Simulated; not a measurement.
# N_C (+1) in a 216-atom cell of C (Fd-3m)

Wanted: the geometry of N_C at charge +1 in C (Fd-3m), and the states that it brings. We take a cell of 216 host atoms with 1 C taken out and 1 N put in.

Calculated with an electronic-structure code; plane-wave PAW DFT, PBEsol and HSE06; relaxation and single points of a defect supercell at fixed charge in a uniform background.

### Step 1. Starting point

The cell holds 216 atoms: 215 C and 1 N. Its edges and angles: a = 10.636 Å, b = 10.636 Å, c = 10.636 Å, α = 90.0°, β = 90.0°, γ = 90.0°. It derives from C (space group Fd-3m). Nearest the centre at fractional (0.417, 0.417, 0.417): N109 at 0.00 Å, C106 at 1.54 Å, C108 at 1.54 Å, C107 at 1.54 Å, C105 at 1.54 Å, C110 at 2.51 Å, C111 at 2.51 Å, C112 at 2.51 Å. The cell carries charge +1.

Screening for the image-charge correction: ε∞ = 5.86, ε0 = 5.86, computed on the host (DFPT, PBEsol).

The cell's shortest repeat is 10.6 Å.

### Step 2. Relaxing the atoms, PBEsol

Each atom starts 0.05 Å or so off its site in a random direction: a symmetric start keeps its symmetry, and would miss off-centre moves and Jahn–Teller distortions. Forces are taken at one point at (¼, ¼, ¼). The cell holds 1 electron fewer than the neutral one, with a uniform background that keeps it neutral on the whole.

The input, qp1.relax/input.yaml:

```yaml
crystal:
  lattice:
    - [3.5453777, 0.0, 0.0]
    - [0.0, 3.5453777, 0.0]
    - [0.0, 0.0, 3.5453777]
  atoms:
    - { symbol: C, position: [0.0, 0.0, 0.0] }
    - { symbol: C, position: [0.0, 0.5, 0.5] }
    - { symbol: C, position: [0.5, 0.0, 0.5] }
    - { symbol: C, position: [0.5, 0.5, 0.0] }
    - { symbol: C, position: [0.25, 0.25, 0.25] }
    - { symbol: C, position: [0.25, 0.75, 0.75] }
    - { symbol: C, position: [0.75, 0.25, 0.75] }
    - { symbol: C, position: [0.75, 0.75, 0.25] }
  supercell: [3, 3, 3]
  defects: [{ substitution: { at: 108, symbol: "N" } }]
total_charge: 1
basis:
  ecutwfc: 420
  xc_grid: 2
hamiltonian:
  xc: pbesol
  pseudopotentials: { kind: paw, paw: { folder: soft_1 }, xc_functional: pbe }
kpoints:
  mp_grid: { grid: [1, 1, 1], shift: [0.25, 0.25, 0.25] }
scf:
  occupations: { method: fixed }
  max_iter: 80
output:
  forces: true
  charged_corrections:
    epsilon: 5.86
    static_epsilon: 5.86
    defect_position: [0.416667, 0.416667, 0.416667]
relax:
  f_tol: 0.02
  max_steps: 60
  random_displacement: { amplitude: 0.05, seed: 13 }
checkpoint:
  write: "../qp1.relax.run"
  compress: false
  write_wavefunctions: true
  write_every: 100000
```

The run is started by

```
> dft run input.yaml --threads 32 --pin off --max-ram 84787MiB --backend cuda --events-out ev --progress --plain --runs-dir out --max-vram 78GiB
```

Numbers of over 12 decimals in the logs are rounded to 6 here.

The log of the run:

```text
[... repeated set-up lines and file paths are left out, and long positions are rounded to six places ...]
Engine: dft, aarch64-unknown-linux-gnu
Pseudopotentials: kind: paw
Pseudopotential: C, paw, valence charge 4, recommended cutoff 420 eV (normal), soft_1/C.paw
Pseudopotential: N, paw, valence charge 5, recommended cutoff 420 eV (normal), soft_1/N.paw
Functional definition: PBEsol
  exchange = pbesol_x
  correlation = pbesol_c
[...]
Crystal: 216 atoms, lattice volume = 1203.237 Å³
Basis set: ecut = 420 eV, 23583 PW (Γ), exchange–correlation on 144×144×144 points (8 copies of the dense FFT grid, shifted against one another)
Bands: 648, of which v1, the nominal top of the filled ones, is band 432 counted from 1 (431 counted from 0)
Symmetry: 1 space group operations
k-points: 1
Non-local potential: C, projectors of the file, l = 0: 2, l = 1: 2, l = 2: 1
Non-local potential: N, projectors of the file, l = 0: 2, l = 1: 2, l = 2: 1
PAW form: soft (Blöchl's): semilocal exchange-correlation on the pseudo side does not see the compensation charge
PAW frozen core: C, regenerated for the run's functional, and the local potential with it (the file was generated under x = pbe(κ = 0.804, μ = 0.219515), c = pbe(β = 0.066725))
PAW frozen core: N, regenerated for the run's functional, and the local potential with it (the file was generated under x = pbe(κ = 0.804, μ = 0.219515), c = pbe(β = 0.066725))
PAW one-centre angular grid: C, 110 points (default); XC on 64 Gauss nodes
PAW one-centre angular grid: N, 110 points (default); XC on 64 Gauss nodes
Initial density: superposition of atomic densities (chi_scale 0.1, normalization cell, long waves kept (reshape's long-wave potential 0.20 eV rms))
Initial wavefunctions: pseudopotential atomic-orbital guess
[...]
Functional: x = pbesol(κ = 0.804, μ = 0.123457), c = pbesol(β = 0.046)
SCF iter   1: F=—  HF=-53481.619073 eV  |Δ(HF+E_count)|=         —  Δρ=1.42e-1  dr2=1.81e2  Hψ=2184
preconditioner: auto → Resta (q_TF=auto, 2.582 Å⁻¹)  ε∞=4.3  [insulator: Δε(μ)=4.994 eV  Ē_g=17.311 eV  n_scr=364 (ndim 8)  ℏωp=31.5 eV  f_vac=0.000  ε∞_Penn≈4.3]
SCF iter   2: F=—  HF=-53432.798946 eV  |Δ(HF+E_count)|=    4.88e1  Δρ=7.69e-2  dr2=5.21e1  Hψ=1100
[...]
SCF iter   8: F=-53412.924761 eV  HF=-53412.924761 eV  |Δ(HF+E_count)|=   5.87e-6  Δρ=6.40e-6  dr2=3.53e-7  Hψ=1516
SCF 1 converged in 8 iterations: F = -53412.924761 eV  dr2 = 3.53e-7
  greatest PAW one-centre occupation: 0.778 electrons in one spin orbital (limit 2), on the N atom at site 108 (counted from 0), in its partial waves of l = 0
relax step   1: F+E_penalty+E_count = -53412.92476097 eV  Δ(F+E_penalty+E_count) = +0.000e0 eV  max|allowed force component| = 3.479e0 eV/Å  Δτ_max = 0.0000 Å  (8 SCF iters, dr2 threshold 1.00e-5 eV, accepted)
[... the SCF cycles and remarks between the steps are left out from here to the last step ...]
relax step   2: F+E_penalty+E_count = -53422.88660447 eV  Δ(F+E_penalty+E_count) = -9.962e0 eV  max|allowed force component| = 1.755e0 eV/Å  Δτ_max = 0.0610 Å  (5 SCF iters, dr2 threshold 1.00e-4 eV, accepted)
relax step   3: F+E_penalty+E_count = -53425.33364545 eV  Δ(F+E_penalty+E_count) = -2.447e0 eV  max|allowed force component| = 3.708e-2 eV/Å  Δτ_max = 0.0417 Å  (5 SCF iters, dr2 threshold 1.00e-4 eV, accepted)
relax step   4: F+E_penalty+E_count = -53425.33365029 eV  Δ(F+E_penalty+E_count) = -4.840e-6 eV  max|allowed force component| = 3.722e-2 eV/Å  Δτ_max = 0.0000 Å  (4 SCF iters, accepted)
relax step   5: F+E_penalty+E_count = -53425.33455586 eV  Δ(F+E_penalty+E_count) = -9.056e-4 eV  max|allowed force component| = 3.154e-2 eV/Å  Δτ_max = 0.0020 Å  (5 SCF iters, accepted)
relax step   6: F+E_penalty+E_count = -53425.33469487 eV  Δ(F+E_penalty+E_count) = -1.390e-4 eV  max|allowed force component| = 2.238e-3 eV/Å  Δτ_max = 0.0015 Å  (3 SCF iters, dr2 threshold 7.14e-7 eV, accepted)
[...]
iter 1 solved again at ethr=4.77e-11 eV; its pass at ethr=3.10e-3 eV (dr2=4.12e-7 eV) is discarded
SCF iter   1: F=—  HF=-53425.331087 eV  |Δ(HF+E_count)|=         —  Δρ=7.98e-6  dr2=4.12e-7  Hψ=1429
[...]
SCF iter   2: F=—  HF=-53425.334695 eV  |Δ(HF+E_count)|=   3.61e-3  Δρ=4.32e-6  dr2=1.35e-7  Hψ=873
SCF iter   3: F=-53425.334695 eV  HF=-53425.334695 eV  |Δ(HF+E_count)|=   1.86e-8  Δρ=1.03e-6  dr2=7.51e-9  Hψ=1516
SCF 7 converged in 3 iterations: F = -53425.334695 eV  dr2 = 7.51e-9
relax step   7: F+E_penalty+E_count = -53425.33469494 eV  Δ(F+E_penalty+E_count) = -6.368e-8 eV  max|allowed force component| = 2.280e-3 eV/Å  Δτ_max = 0.0000 Å  (3 SCF iters, accepted)
[...]
NSCF: frozen V_eff on 1 k-points
the band table was solved once a step of the walk had ended and its energy, with any forces and stress, was formed, with the checks that follow a solve (3702 applications of the Hamiltonian). They found nothing against the state; [...]
SCF converged after 3 iterations
Free energy (F): -53425.334695 eV
Harris-Foulkes:  -53425.334695 eV  (|F-HF|=2.34e-9)
Internal energy: -53425.334695 eV  (E = F + TS)
E sigma→0 (E₀):  -53425.334695 eV
Fermi energy:    13.314662 eV
--- Per-component energies (eV) ---
  E_band       = 3896.471642
  E_kinetic    = 19495.577223
  E_local      = -11766.986081  (includes V_loc(G=0)·N_el)
  E_nonlocal   = 4981.592085
  E_hartree    = 2804.123614
  E_xc         = -10265.195319
  E_vxc        = -12719.802737  (∫ρ·V_xc dr)
  E_paw        = -20782.273583  (= ΣΔE_a)
  E_vpaw       = -1702.162987  (= ΣTr[D̂ρ^β])
  E_aug_tail   = 0.005244  (compensation charges beyond the density's cutoff)
  E_ewald      = -37896.742581
  E_core_change = 4.564703  (= ΣΔE_core)
  E_smearing   = -0.000000  (= −TS)
  E_closure    = 0.000000  (closes the sum)
  E_deformation_potential = 21.952757  (in the stress; not in F)
  Σ components = -53425.334695   (vs F -53425.334695, Δ=0.00e0)
--- Forces (eV/Å), atoms counted from 1 ---
  atom   1  C      0.00016694     0.00053929     0.00014176
  atom   2  C     -0.00004396     0.00051020    -0.00036364
  [... 4 atoms left out ...]
  [... 210 more lines of this table ...]
  max |Σ_I F_I| component: 9.17e-6 eV/Å
--- Charged-cell corrections in eV (Makov–Payne, q = +1.000 e, ε = 5.860) ---
  F (periodic)     = -53425.334695  (uncorrected; the corrections below are reported, never added to it)
  E_corr1          = +0.327752  (monopole, q²α_M/2εL)
  F Makov-Payne    = -53425.006943  (F + E_corr1; no measured alignment; for a localised charge, not one spread in a band: unchecked)
  no potential alignment in this run, which stands beside a crystal: run the host's input off dft write-host-input, and read the two finished runs by dft place-levels (neither reads a slab, a wire or a sheet, whose cell leaves a vacuum)
--- Band table (eV) ---
  k-point 0: bands = ["-8.7895", "-7.7593", "-7.3882", "-7.3882", "-7.1261", "-6.8624", "-6.8624", "-6.7294", "-6.3732", "-6.3623", [... rest cut ...]
--- Relaxed structure (7 steps of the walk, 7 accepted, 0 SCFs on fresh bases) ---
  F+E_penalty+E_count = -53425.33469494 eV   max|allowed force component| = 2.280e-3 eV/Å
  atoms:
    - { symbol: C, position: [8.999627926894927e-6, -2.381036747271098e-5, 6.821455485042892e-5] }
    - { symbol: C, position: [2.7018058140912896e-6, 0.166618, 0.166710] }
    [... 4 atoms left out ...]
  [... 210 more lines of this table ...]
```

It took 6.9 s on 1 × NVIDIA GB200 with 32 threads of Arm Neoverse V2, shared host; peak memory 1.8 GiB; 30 s of CPU time.

Step by step:

```
step  energy less that of the first step (eV)  largest force component (eV/Å)
   1                                   0.0000                          3.4786
   2                                  -9.9618                          1.7549
   3                                 -12.4089                          0.0371
   4                                 -12.4089                          0.0372
   5                                 -12.4098                          0.0315
   6                                 -12.4099                          0.0022
   7                                 -12.4099                          0.0023
```

The atoms that moved most (Å, from the sites as typed, ahead of the random displacement):

```csv
atom,dx,dy,dz,length
C105,-0.007,-0.007,-0.007,0.012
C107,0.006,-0.006,0.006,0.011
C108,0.006,0.006,-0.006,0.011
C106,-0.006,0.006,0.006,0.011
C110,0.007,-0.001,-0.002,0.007
C111,-0.001,0.007,-0.001,0.007
C112,-0.001,-0.001,0.007,0.007
C88,-0.002,0.002,-0.007,0.007
```

The largest force component ends at 0.0023 eV/Å, within the tolerance of 0.02 eV/Å. The energy fell by 12.41 eV, counted from the randomly displaced start.

Neighbours of N109 at the end:

```
atom  distance (Å)
C108         1.546
C107         1.546
C106         1.546
C105         1.547
 C78         2.504
 C16         2.504
C103         2.504
 C88         2.504
 C31         2.504
 C39         2.505
 C86         2.505
C102         2.505
 C40         2.505
C110         2.505
C111         2.505
C112         2.505
```

### Step 3. Single point

The relaxed structure is kept and the sampling changed to a 2×2×2 shifted mesh. This run also reports how far each state near the gap is spread.

The sampling is now a 2×2×2 shifted mesh.

The input, qp1.semi/input.yaml:

```yaml
crystal:
  checkpoint: "../qp1.relax.run"
  host: checkpoint
total_charge: 1
basis:
  ecutwfc: 420
  xc_grid: 2
hamiltonian:
  xc: pbesol
  pseudopotentials: { kind: paw, paw: { folder: soft_1 }, xc_functional: pbe }
kpoints:
  mp_grid: { grid: [2, 2, 2], shift: [0.5, 0.5, 0.5] }
scf:
  occupations: { method: fixed }
  max_iter: 80
output:
  forces: true
  charged_corrections:
    epsilon: 5.86
    static_epsilon: 5.86
    defect_position: [0.416667, 0.416667, 0.416667]
  eigenvalues: true
  eigenstates: { localisation: true }
checkpoint:
  read: "../qp1.relax.run"
  write: "../qp1.semi.run"
  compress: false
  write_wavefunctions: false
  write_every: 100000
```

The log of the run:

```text
[...]
Warning: the atoms were moved onto the symmetric positions of the space group found under crystal.symmetry.tolerance 1.0e-5 (fractional; [...]
Warning: checkpoint.read: the run can stay near the saved state's solution: 36 site(s) moved relative to the saved geometry (max |Δs| = 2.893e-6 fractional); [...]
crystal.checkpoint: the structure is that of <dir>, a `relax` run, at its step 7: its result, under pbesol at a charge of 1 e; 216 atoms read, 0 with a starting moment; crystal.structure_sha256 for this input is
[...]
device memory: the entry about to start is reckoned to put 12.3 GiB on a device that reports 182.5 GiB free (of which the cap on the GPU budget leaves the run 78.0 GiB)
GPU FFT provider: cuFFT
GPU libraries: cuBLAS 13.8.1, cuFFT 12.4.0, cuSOLVER 12.3.2
GPU matrix products: emulated (plane waves: as basis.precision tells), large ones in fixed point in workspaces of 1.00 GiB
Crystal: 216 atoms, lattice volume = 1203.237 Å³
Basis set: ecut = 420 eV, 23583 PW (Γ), exchange–correlation on 144×144×144 points (8 copies of the dense FFT grid, shifted against one another)
Bands: 648, of which v1, the nominal top of the filled ones, is band 432 counted from 1 (431 counted from 0)
Symmetry: 6 space group operations
[...]
k-points: 2 of 8 (time reversal used)
[...]
GPU buffer pool allocated for 373248 grid points (all kernels)
GPU transforms: local potential and band sums: pruned to the plane-wave sphere, on 72×72×72
[...]
SCF iter   5: F=-53425.334356 eV  HF=-53425.334356 eV  |Δ(HF+E_count)|=   1.63e-8  Δρ=6.40e-7  dr2=3.70e-9  Hψ=3032
SCF 1 converged in 5 iterations: F = -53425.334356 eV  dr2 = 3.70e-9
[...]
SCF converged after 5 iterations
Free energy (F): -53425.334356 eV
[...]
Internal energy: -53425.334356 eV  (E = F + TS)
E sigma→0 (E₀):  -53425.334356 eV
Fermi energy:    13.321978 eV
[...]
--- Forces (eV/Å), atoms counted from 1 ---
  atom   1  C      0.00815237     0.00815237     0.00815237
  atom   2  C      0.00767018     0.00834021     0.00834021
  [... 4 atoms left out ...]
  [... 210 more lines of this table ...]
  max |Σ_I F_I| component: 6.99e-6 eV/Å
--- Charged-cell corrections in eV (Makov–Payne, q = +1.000 e, ε = 5.860) ---
[...]
E_corr1          = +0.327752  (monopole, q²α_M/2εL)
[...]
--- Band table (eV) ---
[...]
```

The job ended after 3.3 s (1 × NVIDIA GB200 with 32 threads; peak memory 1.4 GiB).

The column dr2 measures how far the density is from self-consistency, as an energy; F and HF (Harris–Foulkes) agree once it is small.

Under PBEsol at a 2×2×2 shifted mesh the largest force component on this structure is 0.01 eV/Å.

States next to the filling edge at the first k-point, on the run's own zero (eigenstates.tsv). The participation number counts the atoms that a state is spread over, of 216; bands count from 0.

```csv
spin,band,energy (eV),occupation,participation,largest share on,share
both,426,12.686,2.00,183.0,C51,0.01
both,427,12.761,2.00,173.7,C198,0.01
both,428,12.761,2.00,173.7,C166,0.01
both,429,12.777,2.00,183.9,C41,0.01
both,430,13.315,2.00,211.1,C213,0.01
both,431,13.315,2.00,211.1,C4,0.01
both,432,17.502,0.00,30.5,N109,0.11
both,433,18.082,0.00,111.8,N109,0.05
both,434,18.082,0.00,111.8,N109,0.05
both,435,18.115,0.00,87.8,C105,0.06
both,436,18.256,0.00,163.4,C108,0.02
```

Under PBEsol at the first k-point of a 2×2×2 shifted mesh, the highest filled state is spread over 211 of 216 atoms, and the lowest empty one, 4.19 eV above it, is spread over 31 of 216 atoms.

### Step 4. Relaxing the atoms, HSE06

A change of functional changes the forces, most of all where a carrier localises, so the structure is relaxed again under HSE06.

The sampling is now the zone centre alone.

The input, qp1.hrelax/input.yaml:

```yaml
crystal:
  checkpoint: "../qp1.relax.run"
  host: checkpoint
total_charge: 1
basis:
  ecutwfc: 420
  xc_grid: 2
hamiltonian:
  xc: hse06
  pseudopotentials: { kind: paw, paw: { folder: soft_1 } }
kpoints:
  mp_grid: { grid: [1, 1, 1] }
scf:
  occupations: { method: fixed }
  max_iter: 80
output:
  forces: true
  charged_corrections:
    epsilon: 5.86
    static_epsilon: 5.86
    defect_position: [0.416667, 0.416667, 0.416667]
relax:
  f_tol: 0.02
  max_steps: 40
  escape_saddle: false
checkpoint:
  read: "../qp1.relax.run"
  write: "../qp1.hrelax.run"
  compress: false
  write_wavefunctions: true
  write_every: 100000
```

The log of the run:

```text
[...]
Warning: checkpoint.read: hamiltonian.xc differs: saved pbesol, current hse06; the SCF iterates under this deck's functional from the saved state
[...]
exact exchange: scf.exx.singularity resolves to wigner_seitz, which cuts the screened interaction at the faces of the exchange supercell's Wigner-Seitz cell, so that each pair interacts once, at the shortest of its separations (the periodic images that this [...]
[...]
davidson cushion auto → on  (no smearing: the cushion is to keep the highest requested band from converging to the state above it; pin scf.eigensolver.cushion to override)
[...]
Crystal: 216 atoms, lattice volume = 1203.237 Å³
Basis set: ecut = 420 eV, 23583 PW (Γ), exchange–correlation on 144×144×144 points (8 copies of the dense FFT grid, shifted against one another)
Bands: 648, of which v1, the nominal top of the filled ones, is band 432 counted from 1 (431 counted from 0)
Symmetry: 6 space group operations
[...]
Free energy (F): -54335.070472 eV
[...]
Internal energy: -54335.070472 eV  (E = F + TS)
E sigma→0 (E₀):  -54335.070472 eV
Fermi energy:    13.042057 eV
[...]
--- Forces (eV/Å), atoms counted from 1 ---
  atom   1  C     -0.00006144    -0.00006144    -0.00006144
  atom   2  C     -0.00012673     0.00022699     0.00022699
  [... 4 atoms left out ...]
  [... 210 more lines of this table ...]
  max |Σ_I F_I| component: 1.59e-4 eV/Å
--- Charged-cell corrections in eV (Makov–Payne, q = +1.000 e, ε = 5.860) ---
[...]
E_corr1          = +0.327752  (monopole, q²α_M/2εL)
[...]
--- Band table (eV) ---
[...]
guard bands above this table: 59 of the run's 648 bands. The solve was not asked for them (output.publish_guard_bands: true or output.eigenvalues: true publishes all)
--- Relaxed structure (3 steps of the walk, 3 accepted, 0 SCFs on fresh bases) ---
  F+E_penalty+E_count = -54335.07047181 eV   max|allowed force component| = 9.345e-4 eV/Å
  atoms:
[...]
- { symbol: C, position: [2.9386753024644477e-5, 0.166640, 0.166731] }
    [... 4 atoms left out ...]
  [... 210 more lines of this table ...]
```

Elapsed: 20 s, on 1 × NVIDIA GB200 with 32 threads; peak memory 2.6 GiB; 77 s of CPU time.

Hardly anything moved in the relaxation; the energy changed by under 0.2 meV an atom.

The largest force component ends at 0.0009 eV/Å, within the tolerance of 0.02 eV/Å. The energy fell by 0.00 eV.

Neighbours of N109 at the end:

```csv
atom,distance (Å)
C107,1.544
C108,1.544
C106,1.544
C105,1.545
C111,2.504
C88,2.504
C86,2.504
C16,2.505
C78,2.505
C103,2.505
C39,2.505
C112,2.505
C110,2.505
C31,2.505
C102,2.505
C40,2.505
```

(Continued in part 2 of 2.)

[Logs are printed without paths, hosts, clocks, repeated set-up lines and the standing remarks that a program may print on its own settings, such as how far it seeks lower states.]

[Hosts, paths, dates, database ids (printed as entryN), source tags and the programs' standing remarks are cut or masked in the printed files.]

[A defect's name tells the site on which it was built; relaxed atoms can leave that site.]

[For some hosts the program warned that the k-mesh of the response run may be too coarse for force constants and the static dielectric constant; such warnings are not shown here.]
